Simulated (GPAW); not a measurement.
**Dielectric function and optical constants of CuI (Marshite)**

Aim: the dielectric function of CuI (Marshite), and the optical constants that follow from it. The cell comes from an older database entry, whose edges can differ from later determinations, mostly by under a per cent.

Main program and level: GPAW 26.7.0; DFT, PBE, plane-wave PAW (GPAW data sets), scalar-relativistic, RPA, optical limit.

The database entry behind the starting cell differs from later determinations by our own check (about 0.15 % long (mineral sample)), so it need not match the best structure at ambient conditions.

**1. Starting point**

The structure is cubic, space group F-43m (No. 216). Conventional cell: a = 6.063 Å, b = 6.063 Å, c = 6.063 Å, α = 90.00°, β = 90.00°, γ = 90.00°. Nearest to I lie 4 Cu at 2.63 Å. Cu has 4 I at 2.63 Å nearest. Farther neighbours and most contacts between anions are not listed.

**2. Ground state**

First the ground state: is it a metal or has it a gap?

This step: DFT, PBE, plane-wave PAW (GPAW data sets), scalar-relativistic, ground state (GPAW 26.7.0).

gs.py

```python
from ase import Atoms
from ase.dft.bandgap import bandgap
from gpaw import GPAW, PW, FermiDirac

atoms = Atoms(['I', 'Cu'],
              cell=[[0.000000000000, 3.031500000000, 3.031500000000],
                    [3.031500000000, 0.000000000000, 3.031500000000],
                    [3.031500000000, 3.031500000000, 0.000000000000]],
              scaled_positions=[[0.000000000000, 0.000000000000, 0.000000000000],
                                [0.750000000000, 0.750000000000, 0.750000000000]],
              pbc=[True, True, True])
atoms.calc = GPAW(mode=PW(500), xc='PBE', kpts={'size': (6, 6, 6), 'gamma': True},
                  occupations=FermiDirac(0.05), maxiter=150, txt='gs.txt')
print('energy (eV)', atoms.get_potential_energy())
print('Fermi level (eV)', atoms.calc.get_fermi_level())
print('valence electrons', atoms.calc.get_number_of_electrons())
print('gap (eV)', bandgap(atoms.calc, output=None)[0])
print('direct gap (eV)', bandgap(atoms.calc, direct=True, output=None)[0])
atoms.calc.write('gs.gpw')
```

Run with:

```console
OMP_NUM_THREADS=1 python gs.py
```

Numbers of over 12 decimals in the logs are rounded to 6 here.

The log of the run:

```text
__  _  _
 | _ |_)|_||  |
 |__||  | ||/\| - 26.7.0

Versions:
  Python: 3.12.14
  ASE:    3.29.0
  Numpy:  2.5.5
  Scipy:  1.18.1
  Libxc:  7.0.0

Input parameters:
  mode=PW(ecut=500.0),
  kpts=MonkhorstPack(size=(6, 6, 6), gamma=True),
  maxiter=150,
  occupations=Occupations(name='fermi-dirac', width=0.05, fixmagmom=False),
  xc=XC(name='PBE')

Diagonalizing LCAO Hamiltonian
Converting LCAO to pw mode

                     Cu

       I

Atoms  # Å, Bohr magnetons
|   | symbol |        x |        y |        z |    initial magnetic moments |
| 0 |      I | 0.000000 | 0.000000 | 0.000000 | ( 0.0000,  0.0000,  0.0000) |
| 1 |     Cu | 4.547250 | 4.547250 | 4.547250 | ( 0.0000,  0.0000,  0.0000) |

Unit cell  # Å
| periodic |        x |        y |        z |  lengths |    angles |
|      yes | 0.000000 | 3.031500 | 3.031500 | 4.287188 | 60.000000 |
|      yes | 3.031500 | 0.000000 | 3.031500 | 4.287188 | 60.000000 |
|      yes | 3.031500 | 3.031500 | 0.000000 | 4.287188 | 60.000000 |

Number of symmetries: 24
Symmetry operations  # r_c * U_cc + t_c -> r_c
|    | kind |            matrix            |
|  0 |  E   |  1, 0, 0,  0, 1, 0,  0, 0, 1 |
|  1 |  σ   |  1, 0, 0,  0, 0, 1,  0, 1, 0 |
|  2 |  σ   |  1, 0,-1,  0, 1,-1,  0, 0,-1 |
|  3 |  C3  |  1, 0,-1,  0, 0,-1,  0, 1,-1 |
|  4 |  C3  |  1,-1, 0,  0,-1, 1,  0,-1, 0 |
|  5 |  σ   |  1,-1, 0,  0,-1, 0,  0,-1, 1 |
|  6 |  σ   |  0, 1, 0,  1, 0, 0,  0, 0, 1 |
|  7 |  C3  |  0, 1, 0,  0, 0, 1,  1, 0, 0 |
|  8 |  C2  |  0, 1,-1,  1, 0,-1,  0, 0,-1 |
|  9 |  S4  |  0, 1,-1,  0, 0,-1,  1, 0,-1 |
| 10 |  C3  |  0, 0, 1,  1, 0, 0,  0, 1, 0 |
| 11 |  σ   |  0, 0, 1,  0, 1, 0,  1, 0, 0 |
| 12 |  S4  |  0, 0,-1,  1, 0,-1,  0, 1,-1 |
| 13 |  C3  |  0, 0,-1,  0, 1,-1,  1, 0,-1 |
| 14 |  S4  |  0,-1, 1,  1,-1, 0,  0,-1, 0 |
| 15 |  C2  |  0,-1, 1,  0,-1, 0,  1,-1, 0 |
| 16 |  C3  |  0,-1, 0,  1,-1, 0,  0,-1, 1 |
| 17 |  S4  |  0,-1, 0,  0,-1, 1,  1,-1, 0 |
| 18 |  S4  | -1, 1, 0, -1, 0, 1, -1, 0, 0 |
| 19 |  C3  | -1, 1, 0, -1, 0, 0, -1, 0, 1 |
| 20 |  C3  | -1, 0, 1, -1, 1, 0, -1, 0, 0 |
| 21 |  S4  | -1, 0, 1, -1, 0, 0, -1, 1, 0 |
| 22 |  σ   | -1, 0, 0, -1, 1, 0, -1, 0, 1 |
| 23 |  C2  | -1, 0, 0, -1, 0, 1, -1, 1, 0 |

BZ-sampling:
  Number of BZ points: 216
  Number of IBZ points: 16

  Monkhorst-Pack size: [6, 6, 6]
  Monkhorst-Pack shift: [0.083333, 0.083333, 0.083333]

K-points  # in reciprocal-cell coordinates
|     |                                coordinates |     weight |
|   0 | (  0.00000000,   0.00000000,   0.00000000) | 0.00462963 |
|   1 | (  0.16666667,   0.16666667,   0.00000000) | 0.02777778 |
|   2 | (  0.16666667,   0.16666667,   0.16666667) | 0.03703704 |
|   3 | (  0.33333333,   0.16666667,   0.16666667) | 0.05555556 |
|   4 | (  0.33333333,   0.33333333,  -0.33333333) | 0.05555556 |
|   5 | (  0.33333333,   0.33333333,   0.00000000) | 0.02777778 |
|   6 | (  0.33333333,   0.33333333,   0.16666667) | 0.11111111 |
|   7 | (  0.33333333,   0.33333333,   0.33333333) | 0.03703704 |
|   8 | (  0.50000000,   0.33333333,  -0.33333333) | 0.11111111 |
|   9 | (  0.50000000,   0.33333333,  -0.16666667) | 0.05555556 |
| ... |                                            |            |
|  15 | (  0.50000000,   0.50000000,   0.50000000) | 0.01851852 |

Plane wave coefficients: 1428
Cutoff: 500.0 eV

Spin-components: 1 (collinear spins)
Bands:           13
Projectors:      11
Spin-degeneracy: 2
Datatype:        complex128

Parallelization:
  kpt:    1
  domain: 1
  band:   1

Density:
  Valence electrons: 18.0
  Components: 1
  Grid points: [24 24 24]
  Charge: 0.0  # |e|

Potential:
  Grid points: [24 24 24]

species:
  I:
    name:    Iodine
    id:
    Z:       53.0
    valence: 7
    core:    46
    charge:  0.0  # [|e|]
    compensation charges:
      type: gauss
      rc: 0.37  # [Å]
      lmax: 2
    cutoffs:
      filter: 2.06  # [Å]
      core: 2.90  # [Å]
    projectors
    | kind |    occ | energy [eV] | rcut [Å] |
    |   5s |  2.000 |     -17.382 |    1.164 |
    |   5p |  5.000 |      -7.088 |    1.164 |
    |    s |        |       9.829 |    1.164 |
    |    p |        |      20.123 |    1.164 |
    |    d |        |       0.000 |    1.164 |

    Using partial waves for I as LCAO basis

  Cu:
    name:    Copper
    id:
    Z:       29.0
    valence: 11
    core:    18
    charge:  0.0  # [|e|]
    compensation charges:
      type: gauss
      rc: 0.33  # [Å]
      lmax: 2
    cutoffs:
      filter: 2.06  # [Å]
      core: 2.43  # [Å]
    projectors
    | kind |    occ | energy [eV] | rcut [Å] |
    |   4s |  1.000 |      -4.609 |    1.164 |
    |   4p |  0.000 |      -0.698 |    1.164 |
    |   3d | 10.000 |      -5.039 |    1.058 |
    |    s |        |      22.603 |    1.164 |
    |    p |        |      26.513 |    1.164 |
    |    d |        |      22.172 |    1.058 |

    Using partial waves for Cu as LCAO basis

Reference energy: -238562.247507  # eV

eigensolver:
  PPCG
  Converge bands: occupied
  niter=2

density mixing:
  MSR1-Mixer
  Pratt-step length: 0.05
  Maximum mixing coefficient: 0.75
  Old densities: 10
  SVD Regularization: 0.005
  Good broyden scale: 1.0
  Trust region scale: 1.0
  Backstep threshold: 4.0
  History deletion threshold: 6.0
  Fourier metric: weight=20.0, sigma=0.015

occupation numbers:
  Fermi-Dirac:
    width: 0.0500  # eV

poisson solver:
  ecut: 4000.0  # eV

xc functional:
  name: PBE with 2 nearest neighbor stencil

convergence criteria:
- Maximum [total energy] change in last 3 cyles: 0.0005 eV / valence electron
- Maximum integral of absolute [dens]ity change: 0.0001 electrons / valence electron
- Maximum integral of absolute [eigenst]ate change: 4e-08 eV^2 / valence electron
maximum number of iterations: 150

SCF iterations
|iter     |      energy | eigst |  dens |
|iter:   1||   -5.647788 | +0.24 |       |
|iter:   2||   -5.557613 | -2.00 | -1.30 |
|iter:   3||   -5.444529 | -1.49 | -1.38 |
|iter:   4||   -5.442684 | -3.55 | -1.73 |
|iter:   5||   -5.441276c| -3.45 | -1.90 |
|iter:   6||   -5.441305c| -4.98 | -3.02 |
|iter:   7||   -5.441324c| -5.93 | -3.33 |
|iter:   8||   -5.441324c| -7.19 | -4.18c|
|iter:   9||   -5.441324c| -7.48c| -4.67c|

Converged in 9 steps
SCF loop duration: 6.019 s (0.669 s/step)
Energy contributions relative to reference atoms: (reference = -238562.247507)

Energy contributions:
  Kinetic:           1.497918
  Coulomb:          -2.137546
  Zero:              0.015780
  External:          0.000000
  Xc:               -4.817476
  Entropy:          -0.000000
  Spinorbit:         0.000000
  ----------------------------
  Free energy:      -5.441324
  Extrapolated:     -5.441324

dipole moment: (-27.537024, -27.537024, -27.537024)  # |e|*Ang

Fermi level: 5.073
Eigenvalues  # (at kpt = [0.000, 0.000, 0.000])
| band index |      eig [eV] | occ [0-2] |
|          0 |        -9.551 |     2.000 |
|          1 |         0.824 |     2.000 |
|          2 |         0.824 |     2.000 |
|          3 |         0.824 |     2.000 |
|          4 |         2.634 |     2.000 |
|          5 |         2.634 |     2.000 |
|          6 |         4.474 |     2.000 |
|          7 |         4.474 |     2.000 |
|          8 |         4.474 |     2.000 |
|          9 |         5.612 |     0.000 |
|         10 |         9.359 |     0.000 |
|         11 |         9.359 |     0.000 |
|         12 |         9.359 |     0.000 |

Gap: 1.137 eV
Transition (v -> c):
  (s=0, k=0, n=8, [0.00, 0.00, 0.00]) -> (s=0, k=0, n=9, [0.00, 0.00, 0.00])
No difference between direct/indirect transitions

--- standard output ---
energy (eV) -5.441324
Fermi level (eV) 5.073370
valence electrons 18.0
gap (eV) 1.137254
direct gap (eV) 1.137254
```

Wall time 7.5 s (1 thread of Arm Neoverse V1, shared host); peak memory 0.14 GiB.

This step gave:

| Quantity | Value |
| --- | --- |
| energy | -5.441 eV |
| Fermi energy | 5.073 eV |
| gap on the k-mesh | 1.137 eV |
| direct gap on the mesh | 1.137 eV |
| electrons | 18 |

There is a gap, 1.14 eV on this mesh (points off the mesh can give less), so no carriers' term is needed.

**3. Bands for the response**

At the fixed density, many empty bands are solved on the mesh of the response, since the spectrum sums over them.

This step: DFT, PBE, plane-wave PAW (GPAW data sets), scalar-relativistic, bands at fixed density (GPAW 26.7.0).

nscf.py

```python
from ase.dft.bandgap import bandgap
from gpaw import GPAW, FermiDirac

calc = GPAW('gs.gpw').fixed_density(kpts={'size': (10, 10, 10), 'gamma': True}, nbands=42, convergence={'bands': 36},
                                    occupations=FermiDirac(0.001), txt='nscf.txt')
print('gap (eV)', bandgap(calc, output=None)[0])
print('direct gap (eV)', bandgap(calc, direct=True, output=None)[0])
print('top band over the Fermi level (eV)', min(calc.get_eigenvalues(kpt=k)[35] for k in range(len(calc.get_ibz_k_points()))) - calc.get_fermi_level())
calc.write('full.gpw', mode='all')
```

Run with:

```console
OMP_NUM_THREADS=1 python nscf.py
```

The log of the run:

```text
Diagonalizing LCAO Hamiltonian
Converting LCAO to pw mode
convergence criteria:
- Maximum integral of absolute [eigenst]ate change: 4e-08 eV^2 / valence electron
maximum number of iterations: 150

SCF iterations
|iter     |      energy | eigst |  dens |
|iter:   1||             | +3.53 |       |
|iter:   2||             | +2.01 |       |
|iter:   3||             | +1.09 |       |
|iter:   4||             | +0.16 |       |
|iter:   5||             | -0.67 |       |
|iter:   6||             | -1.47 |       |
|iter:   7||             | -2.15 |       |
|iter:   8||             | -2.76 |       |
|iter:   9||             | -3.30 |       |
|iter:  10||             | -3.81 |       |
|iter:  11||             | -4.33 |       |
|iter:  12||             | -4.85 |       |
|iter:  13||             | -5.32 |       |
|iter:  14||             | -5.77 |       |
|iter:  15||             | -6.14 |       |
|iter:  16||             | -6.54 |       |
|iter:  17||             | -6.95 |       |
|iter:  18||             | -7.38 |       |
|iter:  19||             | -7.74c|       |
SCF steps: 19
  __  _  _
 | _ |_)|_||  |
 |__||  | ||/\| - 26.7.0

Versions:
  Python: 3.12.14
  ASE:    3.29.0
  Numpy:  2.5.5
  Scipy:  1.18.1
  Libxc:  7.0.0

Input parameters:
  mode=PW(ecut=500.0),
  convergence={'bands': 36},
  gpts=array([24, 24, 24]),
  kpts=MonkhorstPack(size=(10, 10, 10), gamma=True),
  maxiter=150,
  nbands=42,
  occupations=Occupations(name='fermi-dirac', width=0.001, fixmagmom=False),
  parallel={},
  xc=XC(name='PBE')

--- standard output ---
gap (eV) 1.137254
direct gap (eV) 1.137254
top band over the Fermi level (eV) 29.319434642462
```

Elapsed: 92 s, on 1 thread; peak memory 0.21 GiB.

**4. Dielectric function, RPA**

Transitions between filled and empty bands, summed over the zone, give the optical response, so mesh, band count and broadening shape it.

The induced potential is part of this response.

This step: DFT, PBE, plane-wave PAW (GPAW data sets), scalar-relativistic, RPA, optical limit (GPAW 26.7.0).

df.py

```python
from gpaw.response.df import DielectricFunction

df = DielectricFunction('full.gpw', frequencies={'type': 'nonlinear', 'domega0': 0.03, 'omega2': 8},
                        ecut=50,
                        eta=0.15,
                        nbands=36,
                        txt='df.txt')
for direction in ['x', 'z']:
    df.get_dielectric_function(xc='RPA', direction=direction, filename=f'df_{direction}.csv')
```

Run with:

```console
OMP_NUM_THREADS=1 python df.py
```

The log of the run:

```text
Using integrator: PointIntegrator
NonLinearFrequencyDescriptor(from 0.000 to 49.084 eV, 463 points)
Nonperiodic BCs:  [False False False]
Using integrator: PointIntegrator
NonLinearFrequencyDescriptor(from 0.000 to 49.084 eV, 463 points)
Nonperiodic BCs:  [False False False]

Calculating chi0 body with:
    Ground state adapter containing:
    Number of spins: 1
    Number of kpoints: 1000
    Number of irreducible kpoints: 47
    Number of completely occupied states: 9
    Number of partially occupied states: 9

    Linear response parametrization:
    q_c: [0.0, 0.0, 0.0]
    Number of frequency points: 463
    Planewave cutoff: 50.0
    Number of bands: 36
    Number of planewaves: 59
    Broadening (eta): 0.15

Integrating chi0 body.

Symmetries of q_c:
    Direct symmetries (Uq -> q): 24
    Indirect symmetries (TUq -> q): 24
In total 48 allowed symmetries.

47 groups of equivalent kpoints. 95.3% reduction.

Integral kind: spectral function

Calculating chi0 optical extensions with:
    Ground state adapter containing:
    Number of spins: 1
    Number of kpoints: 1000
    Number of irreducible kpoints: 47
    Number of completely occupied states: 9
    Number of partially occupied states: 9

    Linear response parametrization:
    Number of frequency points: 463
    Planewave cutoff: 50.0
    Number of bands: 36
    Number of planewaves: 59
    Broadening (eta): 0.15
Integrating chi0 head and wings.

Symmetries of q_c:
    Direct symmetries (Uq -> q): 24
    Indirect symmetries (TUq -> q): 24
In total 48 allowed symmetries.

47 groups of equivalent kpoints. 95.3% reduction.

Integral kind: spectral function wings
```

Wall time 11 s (1 thread); peak memory 0.3 GiB.

This step gave:

* electronic dielectric constant ε∞, mean over x, y and z (by symmetry where fewer were run): 6.079

The Im ε, E ∥ x or z has structure finer than the step of the table below, so its rows give means over 0.5 eV, whole bins alone (the curve runs from 0 to 14.0 eV). Peaks (eV: height): 3.34: 4.58, 4.65: 6.90, 7.32: 7.51.

Sum at mesh points, not converged in k; values under the direct gap are tails of Lorentzian lines. Im ε, E ∥ x or z against photon energy; means over each step:

| photon energy (eV) | Im ε, E ∥ x or z |
| --- | --- |
| 0.5 | 0.0848 |
| 1.0 | 0.481 |
| 1.5 | 0.879 |
| 2.0 | 1.35 |
| 2.5 | 2.19 |
| 3.0 | 3.55 |
| 3.5 | 3.73 |
| 4.0 | 4.84 |
| 4.5 | 6.44 |
| 5.0 | 4.21 |
| 5.5 | 4.03 |
| 6.0 | 5.54 |
| 6.5 | 5.75 |
| 7.0 | 6.94 |
| 7.5 | 5.81 |
| 8.0 | 2.85 |
| 8.5 | 2.91 |
| 9.0 | 2.80 |
| 9.5 | 3.14 |
| 10.0 | 2.55 |
| 10.5 | 2.09 |
| 11.0 | 1.48 |
| 11.5 | 1.20 |
| 12.0 | 1.25 |
| 12.5 | 1.10 |
| 13.0 | 1.02 |
| 13.5 | 0.934 |

The reflectivity at normal incidence, E ∥ x or z has structure finer than the step of the table below, so its rows give means over 0.5 eV, whole bins alone (the curve runs from 0 to 14.0 eV). Peaks (eV: height): 2.78: 24.6, 4.70: 30.0, 7.55: 47.0, 10.03: 34.0, 10.81: 36.1, 12.42: 25.6.

Sum at mesh points, not converged in k. Reflectivity at normal incidence, E ∥ x or z against photon energy; means over each step:

| photon energy (eV) | reflectivity at normal incidence, E ∥ x or z (%) |
| --- | --- |
| 0.5 | 18.3 |
| 1.0 | 19.1 |
| 1.5 | 20.0 |
| 2.0 | 20.2 |
| 2.5 | 22.4 |
| 3.0 | 23.2 |
| 3.5 | 21.9 |
| 4.0 | 25.8 |
| 4.5 | 28.4 |
| 5.0 | 21.3 |
| 5.5 | 20.4 |
| 6.0 | 25.5 |
| 6.5 | 26.9 |
| 7.0 | 32.6 |
| 7.5 | 43.7 |
| 8.0 | 34.0 |
| 8.5 | 25.1 |
| 9.0 | 24.1 |
| 9.5 | 26.6 |
| 10.0 | 32.7 |
| 10.5 | 32.4 |
| 11.0 | 34.1 |
| 11.5 | 28.0 |
| 12.0 | 21.7 |
| 12.5 | 23.8 |
| 13.0 | 21.0 |
| 13.5 | 19.7 |

Sum at mesh points, not converged in k; values under the direct gap are tails of Lorentzian lines. Im ε, E ∥ x or z against photon energy; read off at these points:

| photon energy (eV) | without local fields | with local fields |
| --- | --- | --- |
| 0.000 | 0 | 0 |
| 0.250 | 0.0352 | 0.0342 |
| 0.500 | 0.0803 | 0.0786 |
| 0.750 | 0.164 | 0.163 |
| 1.000 | 0.468 | 0.472 |
| 1.250 | 0.629 | 0.636 |
| 1.500 | 0.676 | 0.677 |
| 1.750 | 1.61 | 1.63 |
| 2.000 | 1.17 | 1.17 |
| 2.250 | 1.70 | 1.70 |
| 2.500 | 2.06 | 2.05 |
| 2.750 | 3.36 | 3.32 |
| 3.000 | 3.19 | 3.19 |
| 3.250 | 4.24 | 4.18 |
| 3.343 | 4.56 | 4.58 |
| 3.500 | 3.59 | 3.70 |
| 3.750 | 3.21 | 3.08 |
| 4.000 | 5.39 | 4.99 |
| 4.250 | 6.93 | 6.30 |
| 4.500 | 7.16 | 6.27 |
| 4.654 | 7.83 | 6.90 |
| 4.750 | 6.77 | 6.09 |
| 5.000 | 4.70 | 3.83 |
| 5.250 | 5.07 | 3.81 |
| 5.500 | 5.40 | 3.82 |
| 5.750 | 7.06 | 4.72 |
| 6.000 | 8.13 | 5.57 |
| 6.250 | 8.49 | 6.13 |
| 6.500 | 7.43 | 5.48 |
| 6.750 | 9.16 | 6.14 |
| 6.875 | 9.93 | 7.20 |
| 7.000 | 8.72 | 6.95 |
| 7.250 | 8.39 | 7.37 |
| 7.323 | 7.87 | 7.51 |
| 7.500 | 5.51 | 6.02 |
| 7.750 | 3.49 | 3.40 |
| 8.000 | 3.30 | 2.82 |
| 8.250 | 3.59 | 2.62 |
| 8.454 | 4.37 | 3.05 |
| 8.500 | 4.35 | 3.09 |
| 8.750 | 3.99 | 2.85 |
| 9.000 | 3.67 | 2.73 |
| 9.250 | 3.84 | 2.90 |
| 9.500 | 3.73 | 3.23 |
| 9.750 | 2.80 | 3.02 |
| 10.000 | 2.29 | 2.56 |
| 10.250 | 2.02 | 2.17 |
| 10.500 | 1.85 | 2.15 |
| 10.750 | 1.49 | 1.80 |
| 11.000 | 1.34 | 1.46 |
| 11.250 | 1.24 | 1.28 |
| 11.500 | 1.17 | 1.21 |
| 11.750 | 1.23 | 1.13 |
| 12.000 | 1.30 | 1.26 |
| 12.250 | 1.23 | 1.30 |
| 12.500 | 1.00 | 1.07 |
| 12.750 | 1.06 | 1.03 |
| 13.000 | 0.985 | 1.04 |
| 13.250 | 0.962 | 0.942 |
| 13.500 | 0.902 | 0.943 |
| 13.750 | 0.880 | 0.900 |

Sum at mesh points, not converged in k; values under the direct gap are tails of Lorentzian lines. Table of loss function −Im 1/ε at q → 0, E ∥ x or z by energy loss; read off at these points:

| energy loss (eV) | loss function −Im 1/ε at q → 0, E ∥ x or z |
| --- | --- |
| 0.00 | 0 |
| 0.50 | 0.00205 |
| 1.00 | 0.0107 |
| 1.50 | 0.0142 |
| 2.00 | 0.0250 |
| 2.50 | 0.0374 |
| 3.00 | 0.0653 |
| 3.50 | 0.0945 |
| 4.00 | 0.0665 |
| 4.50 | 0.107 |
| 5.00 | 0.190 |
| 5.50 | 0.131 |
| 6.00 | 0.124 |
| 6.50 | 0.156 |
| 7.00 | 0.141 |
| 7.50 | 0.139 |
| 8.00 | 0.310 |
| 8.50 | 0.323 |
| 9.00 | 0.365 |
| 9.50 | 0.309 |
| 10.00 | 0.336 |
| 10.50 | 0.403 |
| 11.00 | 0.523 |
| 11.50 | 0.704 |
| 11.71 | 0.853 |
| 12.00 | 0.780 |
| 12.50 | 0.858 |
| 12.67 | 0.989 |
| 13.00 | 0.924 |
| 13.50 | 1.04 |

From ε follow the optical constants at some laser and lamp lines:

| wavelength (nm) | n | k | R (%) | 1/α |
| --- | --- | --- | --- | --- |
| 1550 | 2.53 | 0.038 | 18.8 | 3.2 µm |
| 1064 | 2.54 | 0.152 | 19.0 | 555 nm |
| 800 | 2.65 | 0.155 | 20.6 | 410 nm |
| 450 | 2.82 | 0.597 | 24.5 | 60 nm |
| 308 | 2.80 | 0.936 | 26.9 | 26 nm |
| 248 | 1.85 | 1.038 | 19.6 | 19 nm |
| 193 | 2.04 | 1.408 | 27.3 | 11 nm |

Below the direct gap, k and the depth come from the tails of the Lorentzian lines, not from transitions.

Rows near the edge hang on the gap, which this functional as a rule makes too small, and phonon-assisted absorption is left out.

**5. Results**

```yaml
electronic_dielectric_constant_eps_infinity_mean_over_x_y_and_z_by_symmetry_where_fewer_were_run_rpa: 6.08
```

At this level (PBE, RPA) CuI has ε∞ = 6.08 and n = 2.53 at 1550 nm. On the mesh the gap is 1.14 eV and the least direct gap 1.14 eV. Local fields change the static value along x from 6.71 to 6.08 (-9 %). Excitons and phonon-assisted transitions are missing; PBE gaps are as a rule too small, which pulls the onset down and ε∞ up. Spin-orbit coupling is left out although heavy atoms are present. In this version of GPAW the matrix elements of the optical limit are incomplete, which can lower ε − 1 by up to a tenth where first-row anions or d states rule, and shift it by more in d metals. The sum runs over mesh points 0.18 Å⁻¹ apart with no interpolation, so peaks are partly noise of the mesh; over so small a direct gap single mesh points weigh heavily, so ε∞, n and their changes from run to run can be far off.

[Machine, clock and banner lines and Python warnings are left out of the logs.]

[Logs are printed without paths, hosts, clocks, repeated set-up lines and the standing remarks that a program may print on its own settings, such as how far it seeks lower states.]

[Hosts, paths, dates, database ids (printed as entryN), source tags and the programs' standing remarks are cut or masked in the printed files.]
